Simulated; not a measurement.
# Screened interactions in SrMoO3 (Pm-3m)

Aim: U, U′ and J for the Mo t2g shell of SrMoO3 (Pm-3m).

Program: an electronic-structure code. Level of theory: non-magnetic LDA, then constrained RPA, plane waves, PAW. Results are calculated unless marked as measured.

## Step 1: The structure

Symmetry: Pm-3m, No. 221, cubic system. Conventional cell: a = 4.081 Å, b = 4.081 Å, c = 4.081 Å, α = 90.00°, β = 90.00°, γ = 90.00°. Nearest to Sr lie 12 O at 2.89 Å. Mo has 6 O at 2.04 Å nearest. Nearest to O lie 2 Mo at 2.04 Å and 4 Sr at 2.89 Å. Farther neighbours and most contacts between anions are not listed.

The cell and positions are those that the Materials Project relaxed with its own functionals (PBE, PBE+U or r2SCAN), kept fixed. The program's search for lower electronic states was switched off, so nothing shows that the state found is the lowest. The default PAW set here is soft_2. Its files were made with PBE.

## Step 2: LDA bands and orbital weights

This step: DFT, LDA, plane waves, PAW.

input.yaml

```yaml
crystal:
  lattice:
    - [-4.080579, 0.0, 0.0]
    - [0.0, 0.0, -4.080579]
    - [0.0, -4.080579, 0.0]
  atoms:
    - { symbol: Sr, position: [0.5, 0.5, 0.5] }
    - { symbol: Mo, position: [0.0, 0.0, 0.0] }
    - { symbol: O, position: [0.5, 0.0, 0.0] }
    - { symbol: O, position: [0.0, 0.5, 0.0] }
    - { symbol: O, position: [0.0, 0.0, 0.5] }
kpoints:
  mp_grid: { grid: [6, 6, 6] }
  band_path:
    path:
      - [[0.0, 0.0, 0.0], [0.0, 0.5, 0.0], [0.5, 0.5, 0.0], [0.0, 0.0, 0.0], [0.5, 0.5, 0.5], [0.0, 0.5, 0.0]]
      - [[0.5, 0.5, 0.5], [0.5, 0.5, 0.0]]
    npoints: 10
hamiltonian:
  xc: lda
scf:
  occupations: { method: gaussian, width: 0.08 }
  n_extra_bands: 19
  max_iter: 150
  lower_state_search: "off"
output:
  eigenvalues: true
  fatbands: true
  write_density: true
  write_potential: true
  elf: true
  volumetric_format: npy
```

Started as:

```console
dft run input.yaml --threads 8 --pin off --max-ram 14745MiB --backend cpu --events-out ev --progress --plain --runs-dir out
```

Numbers of over 12 decimals in the logs are rounded to 6 here.

Log:

```text
scf.n_extra_bands = 19 over 21 filled bands (N_el = 42.0): the run solves 40 bands
Engine: dft, aarch64-unknown-linux-gnu
Pseudopotentials: kind: paw
Pseudopotential: Sr, paw, valence charge 10, recommended cutoff 420 eV (normal), Sr.paw
Pseudopotential: Mo, paw, valence charge 14, recommended cutoff 420 eV (normal), Mo.paw
Pseudopotential: O, paw, valence charge 6, recommended cutoff 420 eV (normal), O.paw
Functional definition: SPW92
  exchange = slater_x
  correlation = pw_c
Crystal: 5 atoms, lattice volume = 67.946 Å³
Basis set: ecut = 420 eV, 1357 PW (Γ)
Bands: 40, of which v1, the nominal top of the filled ones, is band 21 counted from 1 (20 counted from 0)
Symmetry: 48 space group operations
Space group: Pm-3m (ITA 221), of the structure as read, at distance tolerance 4.1e-5 Å
k-points: 20 of 216
Non-local potential: Sr, projectors of the file, l = 0: 3, l = 1: 2, l = 2: 2
Non-local potential: Mo, projectors of the file, l = 0: 3, l = 1: 2, l = 2: 2, l = 3: 1
Non-local potential: O, projectors of the file, l = 0: 2, l = 1: 2, l = 2: 1
PAW form: soft (Blöchl's): semilocal exchange-correlation on the pseudo side does not see the compensation charge
PAW frozen core: Sr, regenerated for the run's functional, and the local potential with it (the file was generated under x = pbe(κ = 0.804, μ = 0.219515), c = pbe(β = 0.066725))
PAW frozen core: Mo, regenerated for the run's functional, and the local potential with it (the file was generated under x = pbe(κ = 0.804, μ = 0.219515), c = pbe(β = 0.066725))
PAW frozen core: O, regenerated for the run's functional, and the local potential with it (the file was generated under x = pbe(κ = 0.804, μ = 0.219515), c = pbe(β = 0.066725))
PAW one-centre angular grid: Sr, 110 points (default); XC on 64 Gauss nodes
PAW one-centre angular grid: Mo, 590 points (default); XC on 64 Gauss nodes
PAW one-centre angular grid: O, 110 points (default); XC on 64 Gauss nodes
Initial density: superposition of atomic densities (neutral atoms: chi_scale 0, normalization atom), corrected by the library's trained network
Initial wavefunctions: pseudopotential atomic-orbital guess
Functional: x = slater, c = lda
SCF iter   1: F=—  HF=-9957.666290 eV  |F-HF|=—  |Δ(HF+E_count)|=         —  Δρ=1.58e-2  dr2=1.51e-1  ethr=1.77e-3  ⟨swp⟩=7.8  Hψ=4121  notcnv=0  defer=140
preconditioner: auto → Kerker (q_TF=auto, 2.518 Å⁻¹)  [metal: Δε(μ)=0.049 eV  Ē_g=17.947 eV  σ=0.080 eV  W_gap=0.31  n_scr=18 (ndim 8)  ℏωp=25.5 eV  f_vac=0.004  D(μ)=5.66/eV (n_scr^D=80)]
SCF iter   2: F=—  HF=-9957.640401 eV  |F-HF|=—  |Δ(HF+E_count)|=   2.59e-2  Δρ=8.37e-3  dr2=4.96e-2  ethr=3.61e-4  ⟨swp⟩=1.5  Hψ=982  notcnv=0  defer=185
SCF iter   3: F=—  HF=-9957.628504 eV  |F-HF|=—  |Δ(HF+E_count)|=   1.19e-2  Δρ=1.38e-3  dr2=1.05e-3  ethr=1.18e-4  ⟨swp⟩=2.0  Hψ=881  notcnv=0  defer=185
SCF iter   4: F=—  HF=-9957.628244 eV  |F-HF|=—  |Δ(HF+E_count)|=   2.60e-4  Δρ=5.68e-4  dr2=3.98e-4  ethr=2.50e-6  ⟨swp⟩=2.1  Hψ=879  notcnv=0  defer=185
SCF iter   5: F=—  HF=-9957.628128 eV  |F-HF|=—  |Δ(HF+E_count)|=   1.16e-4  Δρ=1.59e-4  dr2=5.54e-5  ethr=9.48e-7  ⟨swp⟩=2.1  Hψ=733  notcnv=0  defer=185
SCF iter   6: F=—  HF=-9957.628105 eV  |F-HF|=—  |Δ(HF+E_count)|=   2.37e-5  Δρ=4.31e-5  dr2=1.75e-6  ethr=1.32e-7  ⟨swp⟩=2.4  Hψ=822  notcnv=0  defer=185
SCF iter   7: F=-9957.628104 eV  HF=-9957.628104 eV  |F-HF|=2.22e-9  |Δ(HF+E_count)|=   5.75e-7  Δρ=6.25e-6  dr2=2.13e-8  ethr=2.38e-10  ⟨swp⟩=10.8  Hψ=4651  notcnv=0
SCF 1 converged in 7 iterations: F = -9957.628104 eV  dr2 = 2.13e-8
  greatest PAW one-centre occupation: 0.999 electrons in one spin orbital (limit 2), on the Mo atom at site 1 (counted from 0), in its partial waves of l = 0
NSCF: frozen V_eff on 62 k-points
SCF converged after 7 iterations
Free energy (F): -9957.628104 eV
Harris-Foulkes:  -9957.628104 eV  (|F-HF|=2.22e-9)
Internal energy: -9957.611816 eV  (E = F + TS)
E sigma→0 (E₀):  -9957.619960 eV
Entropy (-TS):   -0.016288 eV (-3.258 meV/atom)
Fermi energy:    12.199073 eV
--- Per-component energies (eV) ---
  E_band       = -230.274638
  E_kinetic    = 1199.852787
  E_local      = -2771.581979  (includes V_loc(G=0)·N_el)
  E_nonlocal   = 500.904289
  E_hartree    = 902.942677
  E_xc         = -568.954836
  E_vxc        = -666.848298  (∫ρ·V_xc dr)
  E_paw        = -6125.839355  (= ΣΔE_a)
  E_vpaw       = -298.494436  (= ΣTr[D̂ρ^β])
  E_aug_tail   = 0.007532  (compensation charges beyond the density's cutoff)
  E_ewald      = -3096.000648
  E_core_change = 1.057716  (= ΣΔE_core)
  E_smearing   = -0.016288  (= −TS)
  E_closure    = -0.000000  (closes the sum)
  Σ components = -9957.628104   (vs F -9957.628104, Δ=0.00e0)
--- Band table (eV; the first three rows and the last of 20) ---
  k-point 0: bands = [... 17 lower, 8.4813, 8.4813, 8.4813, 10.2997, 10.2997, 10.2997, 13.4919, 13.4919, ... 15 higher]
  k-point 1: bands = [... 17 lower, 7.8065, 8.3576, 8.3576, 10.3397, 11.0154, 11.0154, 13.4954, 14.2492, ... 15 higher]
  k-point 2: bands = [... 17 lower, 7.4830, 8.2547, 8.2547, 10.4229, 12.1451, 12.1451, 13.5012, 15.1923, ... 15 higher]
  k-point 19: bands = [... 17 lower, 9.0162, 9.0162, 9.0162, 13.6252, 13.6252, 13.6252, 15.4820, 15.4820, ... 15 higher]
```

The job ended after 1.3 s (8 threads of Arm Neoverse V2, shared host; peak memory 0.42 GiB; 8.7 s of CPU time).

The electronic bands at the labelled points (eV, zero at the Fermi level):

```
    point  band 18  band 19  band 20  band 21  band 22  band 23  band 24  band 25
        Γ    -3.72    -3.72    -3.72    -1.90    -1.90    -1.90     1.29     1.29
  halfway    -4.56    -3.90    -3.90    -1.82    -0.60    -0.60     1.30     2.53
        X    -4.86    -3.98    -3.98    -1.73     0.48     0.48     1.30     3.57
  halfway    -4.59    -4.54    -3.76    -0.52     0.49     0.69     2.14     4.13
        M    -4.64    -4.64    -3.25     0.50     0.50     1.20     2.33     4.25
  halfway    -4.50    -4.38    -3.86    -0.65    -0.48    -0.10     1.99     3.45
        Γ    -3.72    -3.72    -3.72    -1.90    -1.90    -1.90     1.29     1.29
  halfway    -4.06    -4.06    -3.73    -0.07     0.03     0.03     3.70     3.82
        R    -3.18    -3.18    -3.18     1.43     1.43     1.43     3.28     3.28
  halfway    -4.04    -3.91    -3.64     0.10     0.75     0.81     3.79     4.20
        X    -4.86    -3.98    -3.98    -1.73     0.48     0.48     1.30     3.57
jump to R    -3.18    -3.18    -3.18     1.43     1.43     1.43     3.28     3.28
  halfway    -3.78    -3.78    -3.22     0.87     0.87     1.31     3.46     4.33
        M    -4.64    -4.64    -3.25     0.50     0.50     1.20     2.33     4.25
```

Of the projections kept (Mo 4d, O 2p), the largest for each band there; the rest of the weight can lie on other orbitals:

```
point    band 18    band 19    band 20     band 21     band 22     band 23     band 24     band 25
    Γ  O 2p 0.98  O 2p 0.98  O 2p 0.98  Mo 4d 0.98  Mo 4d 0.98  Mo 4d 0.98  Mo 4d 0.78  Mo 4d 0.78
    X  O 2p 0.93  O 2p 0.97  O 2p 0.97  Mo 4d 1.00  Mo 4d 0.67  Mo 4d 0.67  Mo 4d 0.79   O 2p 0.12
    M  O 2p 0.96  O 2p 0.96  O 2p 0.99  Mo 4d 0.68  Mo 4d 0.68  Mo 4d 0.62  Mo 4d 0.66   O 2p 0.09
    Γ  O 2p 0.98  O 2p 0.98  O 2p 0.98  Mo 4d 0.98  Mo 4d 0.98  Mo 4d 0.98  Mo 4d 0.78  Mo 4d 0.78
    R  O 2p 0.99  O 2p 0.99  O 2p 0.99  Mo 4d 0.61  Mo 4d 0.61  Mo 4d 0.61           -           -
    X  O 2p 0.93  O 2p 0.97  O 2p 0.97  Mo 4d 1.00  Mo 4d 0.67  Mo 4d 0.67  Mo 4d 0.79   O 2p 0.12
```

Valence density in the ac plane at fractional y = 0.000, with atoms of Mo and O within 0.2 Å of it. It is the smooth field of the valence electrons, not physical close to the nuclei.

Ten even steps from '0' (0.0 e/Å³) to '9' (7.2 e/Å³), each cell a mean:
```
87311268520158
64200133210035
11000000000001
10000000000000
21000000000012
64100000000025
97200000000038
85100000000036
32000000000012
11000000000001
11000000000001
43100012100023
87311257410147
98411389621168
```
Columns run along a (4.1 Å), rows up along c (4.1 Å). Atoms in or near the plane, at fractional coordinates: Mo at (0.00, 0.00), O at (0.50, 0.00), O at (0.00, 0.50).

ELF in the ac plane at fractional y = 0.000, with atoms of Mo and O within 0.2 Å of it. It is the smooth field of the valence electrons, not physical close to the nuclei.

Ten even steps from '_' (0.02) to '@' (0.81), each cell a mean:
```
**%%##::++@@%%**@@@@----%%%%
%%%%++::==@@@@@@@@%%::::##%%
----::..::++%%@@##++....::--
----::....::==++==::....::--
@@@@##==..____..____::++%%@@
%%@@@@##::__________==##@@@@
--##@@%%--________..++@@@@**
**%%@@##::__________==%%@@%%
@@@@%%++..__________::++@@@@
**++==::__..::--::....::==++
::::....::++##%%##==....::::
####==..==%%@@@@@@##::::++##
##%%##::++@@%%##@@@@----%%%%
==####::**@@**--%%@@----%%**
```
Columns run along a (4.1 Å), rows up along c (4.1 Å). Atoms in or near the plane, at fractional coordinates: Mo at (0.00, 0.00), O at (0.50, 0.00), O at (0.00, 0.50).

## Step 3: Constrained RPA: Mo t2g, bands v1 to c2, 6×6×6 mesh, medium accuracy

Constrained RPA screens the interaction with every transition except those inside the target bands, which a later many-body model would treat itself.

This step: constrained RPA on LDA, plane waves, PAW.

input.yaml, the sections that differ from step 2:

```yaml
kpoints:
  mp_grid: { grid: [6, 6, 6] }
output:
  crpa:
    kmesh: [6, 6, 6]
    target_bands: [v1, c2]
    projections: [{ species: Mo, l: d, shell: 4, orbitals: [dxz, dyz, dxy] }]
  local_orbitals:
    kmesh: [6, 6, 6]
    orbitals: [{ species: Mo, l: d, shell: 4, orbitals: [dxz, dyz, dxy] }]
    window: { bands: [v1, c2] }
    seedname: lo
# crystal, hamiltonian, scf: as in step 2
```

Log:

```text
[...]
Crystal: 5 atoms, lattice volume = 67.946 Å³
Basis set: ecut = 420 eV, 1357 PW (Γ)
Bands: 40, of which v1, the nominal top of the filled ones, is band 21 counted from 1 (20 counted from 0)
Symmetry: 48 space group operations
[...]
k-points: 20 of 216
[...]
SCF iter   1: F=—  HF=-9957.666289 eV  |F-HF|=—  |Δ(HF+E_count)|=         —  Δρ=1.58e-2  dr2=1.51e-1  ethr=1.77e-3  ⟨swp⟩=7.8  Hψ=4121  notcnv=0  defer=140
[...]
SCF iter   7: F=-9957.628104 eV  HF=-9957.628104 eV  |F-HF|=2.22e-9  |Δ(HF+E_count)|=   5.75e-7  Δρ=6.26e-6  dr2=2.13e-8  ethr=2.38e-10  ⟨swp⟩=10.6  Hψ=4622  notcnv=0
SCF 1 converged in 7 iterations: F = -9957.628104 eV  dr2 = 2.13e-8
[...]
NSCF: frozen V_eff on 23 k-points
[...]
cRPA screening: q 1/216
cRPA screening: q 2/216
cRPA screening: q 8/216 (q-point 3)
cRPA screening: q 14/216 (q-point 4)
cRPA screening: q 17/216 (q-point 8)
cRPA screening: q 29/216 (q-point 9)
cRPA screening: q 53/216 (q-point 10)
cRPA screening: q 65/216 (q-point 15)
cRPA screening: q 77/216 (q-point 16)
cRPA screening: q 89/216 (q-point 22)
cRPA screening: q 92/216 (q-point 44)
cRPA screening: q 100/216 (q-point 45)
cRPA screening: q 124/216 (q-point 46)
cRPA screening: q 136/216 (q-point 51)
cRPA screening: q 160/216 (q-point 52)
cRPA screening: q 184/216 (q-point 58)
cRPA screening: q 190/216 (q-point 87)
cRPA screening: q 198/216 (q-point 88)
cRPA screening: q 210/216 (q-point 94)
cRPA screening: q 216/216 (q-point 130)
SCF converged after 7 iterations
Free energy (F): -9957.628104 eV
[...]
Internal energy: -9957.611816 eV  (E = F + TS)
E sigma→0 (E₀):  -9957.619960 eV
Entropy (-TS):   -0.016288 eV (-3.258 meV/atom)
Fermi energy:    12.199073 eV
[...]
--- Band table (eV; the first three rows and the last of 20) ---
  k-point 0: bands = [... 17 lower, 8.4813, 8.4813, 8.4813, 10.2997, 10.2997, 10.2997, 13.4919, 13.4919, ... 15 higher]
  k-point 1: bands = [... 17 lower, 7.8065, 8.3576, 8.3576, 10.3397, 11.0154, 11.0154, 13.4954, 14.2492, ... 15 higher]
  k-point 2: bands = [... 17 lower, 7.4830, 8.2547, 8.2547, 10.4229, 12.1451, 12.1451, 13.5012, 15.1923, ... 15 higher]
  k-point 19: bands = [... 17 lower, 9.0162, 9.0162, 9.0162, 13.6252, 13.6252, 13.6252, 15.4820, 15.4820, ... 15 higher]
--- cRPA (band scheme, projected local orbitals): target bands 21..23 (1-based), 3 Wannier function(s), 6×6×6 mesh, 46 bands' worth read of 51 solved, ecut_chi 136.0 eV, v(q+G=0) probe_charge, pair densities all_electron ---
  bands read: the sum over 46 bands ends inside a degenerate multiplet in 10 slots, whose members it reads at an even weight; the widest, k=0: bands 45 to 47 (counted from 1) at 2/3 each
  χ-basis size per q: N_G = 232..280
  window electrons = 2.0000, filled by tetrahedron_uncorrected; constrained ε̄⁻¹(q = 0, 0) head = 0.203367; min gauge Gram eig = 0.6140
  Kanamori averages over each shell's own Wannier functions (sites counted from 0, functions from 1):
    Site 1, 4D, 3 of 5 d orbitals (Wannier functions 1, 2, 3; wannier90's mr 2, 3, 5):
      screened: U = 2.9539 eV, U' = 2.3397 eV, J = 0.2918 eV
      screened, to within: U = 3.7e-3 eV, U' = 3.7e-3 eV, J = 4.4e-4 eV
      bare: V = 11.6272 eV, V' = 10.7132 eV, J = 0.4079 eV
  Hermiticity witness max|P − P†| over intra, direct and exchange elements: 3.55e-15 eV (screened), 2.72e-23 eV (bare)
  Reality witness max|Im| over intra, direct and exchange elements: 7.49e-20 eV (screened), 3.90e-19 eV (bare)
```

Wall time 74 s (8 threads); peak memory 0.86 GiB.

Numbers from this step:

```yaml
u: 2.954 eV
u_prime_inter_orbital: 2.340 eV
j: 0.2918 eV
bare_v: 11.63 eV
bare_j: 0.4079 eV
stated_bound_on_u: 0.003692 eV
u_over_bare_v: 0.2541
electrons_in_the_window: 2.000
head_of_the_constrained_inverse_dielectric_matrix: 0.2034
least_eigenvalue_of_the_projection_s_overlap: 0.6140
target_functions: 3
bands_in_the_sums: 46
r_m_s_miss_of_the_model_bands: 0.003153 eV
width_of_the_target_bands: 3.326 eV
weight_of_the_projected_orbitals_in_the_window: 0.7268
```

On the Mo t2g shell, screening brings the on-site interaction from 11.6 eV down to U = 2.95 eV.

Kanamori averages over each shell's functions. Crpa shells, by row:

```
site  element  shell  orbitals  U (eV)  U' (eV)  J (eV)  bare V (eV)  bare V' (eV)  bare J (eV)  bound on U (eV)
   2       Mo     4D         3   2.954     2.34  0.2918        11.63         10.71       0.4079         0.003692
```

Density-density elements U_iijj, eV. U matrix, by row:

```
orbital  Mo2 dxz  Mo2 dyz  Mo2 dxy
Mo2 dxz    2.954     2.34     2.34
Mo2 dyz     2.34    2.954     2.34
Mo2 dxy     2.34     2.34    2.954
```

Exchange elements U_ijji, eV. J matrix, by row:

```
orbital  Mo2 dxz  Mo2 dyz  Mo2 dxy
Mo2 dxz        -    0.292    0.292
Mo2 dyz    0.292        -    0.292
Mo2 dxy    0.292    0.292        -
```

Projected local orbitals of the target window. Electronic bands along the path, in eV, zero at the Fermi level; # counts the bands kept:

```
    point     #1     #2     #3
        Γ  -1.90  -1.90  -1.90
  halfway  -1.82  -0.59  -0.59
        X  -1.73   0.48   0.48
  halfway  -0.52   0.49   0.69
        M   0.50   0.50   1.20
  halfway  -0.65  -0.47  -0.11
        Γ  -1.90  -1.90  -1.90
  halfway  -0.07   0.03   0.03
        R   1.43   1.43   1.43
  halfway   0.09   0.75   0.81
        X  -1.73   0.48   0.48
jump to R   1.43   1.43   1.43
  halfway   0.86   0.86   1.31
        M   0.50   0.50   1.20
```

The same for Kohn-Sham, solved directly:

```
point     #1     #2     #3
    Γ  -1.90  -1.90  -1.90
    X  -1.73   0.48   0.48
    M   0.50   0.50   1.20
    Γ  -1.90  -1.90  -1.90
    R   1.43   1.43   1.43
    X  -1.73   0.48   0.48
    R   1.43   1.43   1.43
    M   0.50   0.50   1.20
```

The first set of electronic bands as a text plot (rows in eV):

```
    1.4 |                                    *****        ****
    1.2 |              *                    *    *         *  ***
    1.1 |             * *                   *     *
    0.9 |            *   *                         *        *
    0.8 |           *                      *      * *        *
    0.7 |          *      *                          *        *
    0.5 |       ********                 **        *  ****     **
    0.4 |      *        **               **
    0.2 |             *  * **
    0.1 |            *    *                         *
    0.0 |     *           *             *
   -0.2 |           *      ***
   -0.3 |    *             **                        *
   -0.4 |                    *         *
   -0.6 |   *                **        *
   -0.7 |
   -0.9 |          *          *      **               *
   -1.0 |                     **     **
   -1.1 |         *
   -1.3 |  *                   *                       *
   -1.4 |                      **   *
   -1.6 | *                     *                       *
   -1.7 |      ***              ** *                     *
   -1.8 |******                  ***
         Γ      X      M          Γ            R        X|R     M
```

Onsite levels, by row:

```
orbital  level less Fermi level (eV)
Mo2 dxz                       0.0841
Mo2 dyz                       0.0841
Mo2 dxy                       0.0841
```

Largest distinct elements between sites. Hoppings, by row:

```
   from       to      cell  distance (Å)   t (eV)
Mo2 dyz  Mo2 dyz    0 -1 0         4.081  -0.3604
Mo2 dxz  Mo2 dxz    1 -1 0         5.771  -0.0903
Mo2 dyz  Mo2 dyz    -1 0 0         4.081  -0.0346
Mo2 dyz  Mo2 dyz     0 2 0         8.161   0.0156
Mo2 dxz  Mo2 dxz    1 -2 0         9.124  -0.0127
Mo2 dxz  Mo2 dxy    0 1 -1         5.771  -0.0115
Mo2 dxz  Mo2 dxz    -2 2 0         11.54  -0.0073
Mo2 dyz  Mo2 dyz  -1 -1 -1         7.068  -0.0049
Mo2 dxz  Mo2 dyz   -1 -1 1         7.068  -0.0041
Mo2 dxy  Mo2 dxy    1 -1 0         5.771   0.0035
Mo2 dyz  Mo2 dyz     1 2 0         9.124   0.0029
Mo2 dxy  Mo2 dxy    -3 0 0         12.24  -0.0021
```

(Part 1 of 2 ends here.)

[Paths, hosts, dates, memory and timing lines, banners, echoed tables and standing remarks are left out of the program output.]

[Logs are printed without paths, hosts, clocks, repeated set-up lines and the standing remarks that a program may print on its own settings, such as how far it seeks lower states.]

[Runs of the session that timed out or met a known fault of the program may be left out.]

[Hosts, paths, dates, database ids (printed as entryN), source tags and the programs' standing remarks are cut or masked in the printed files.]
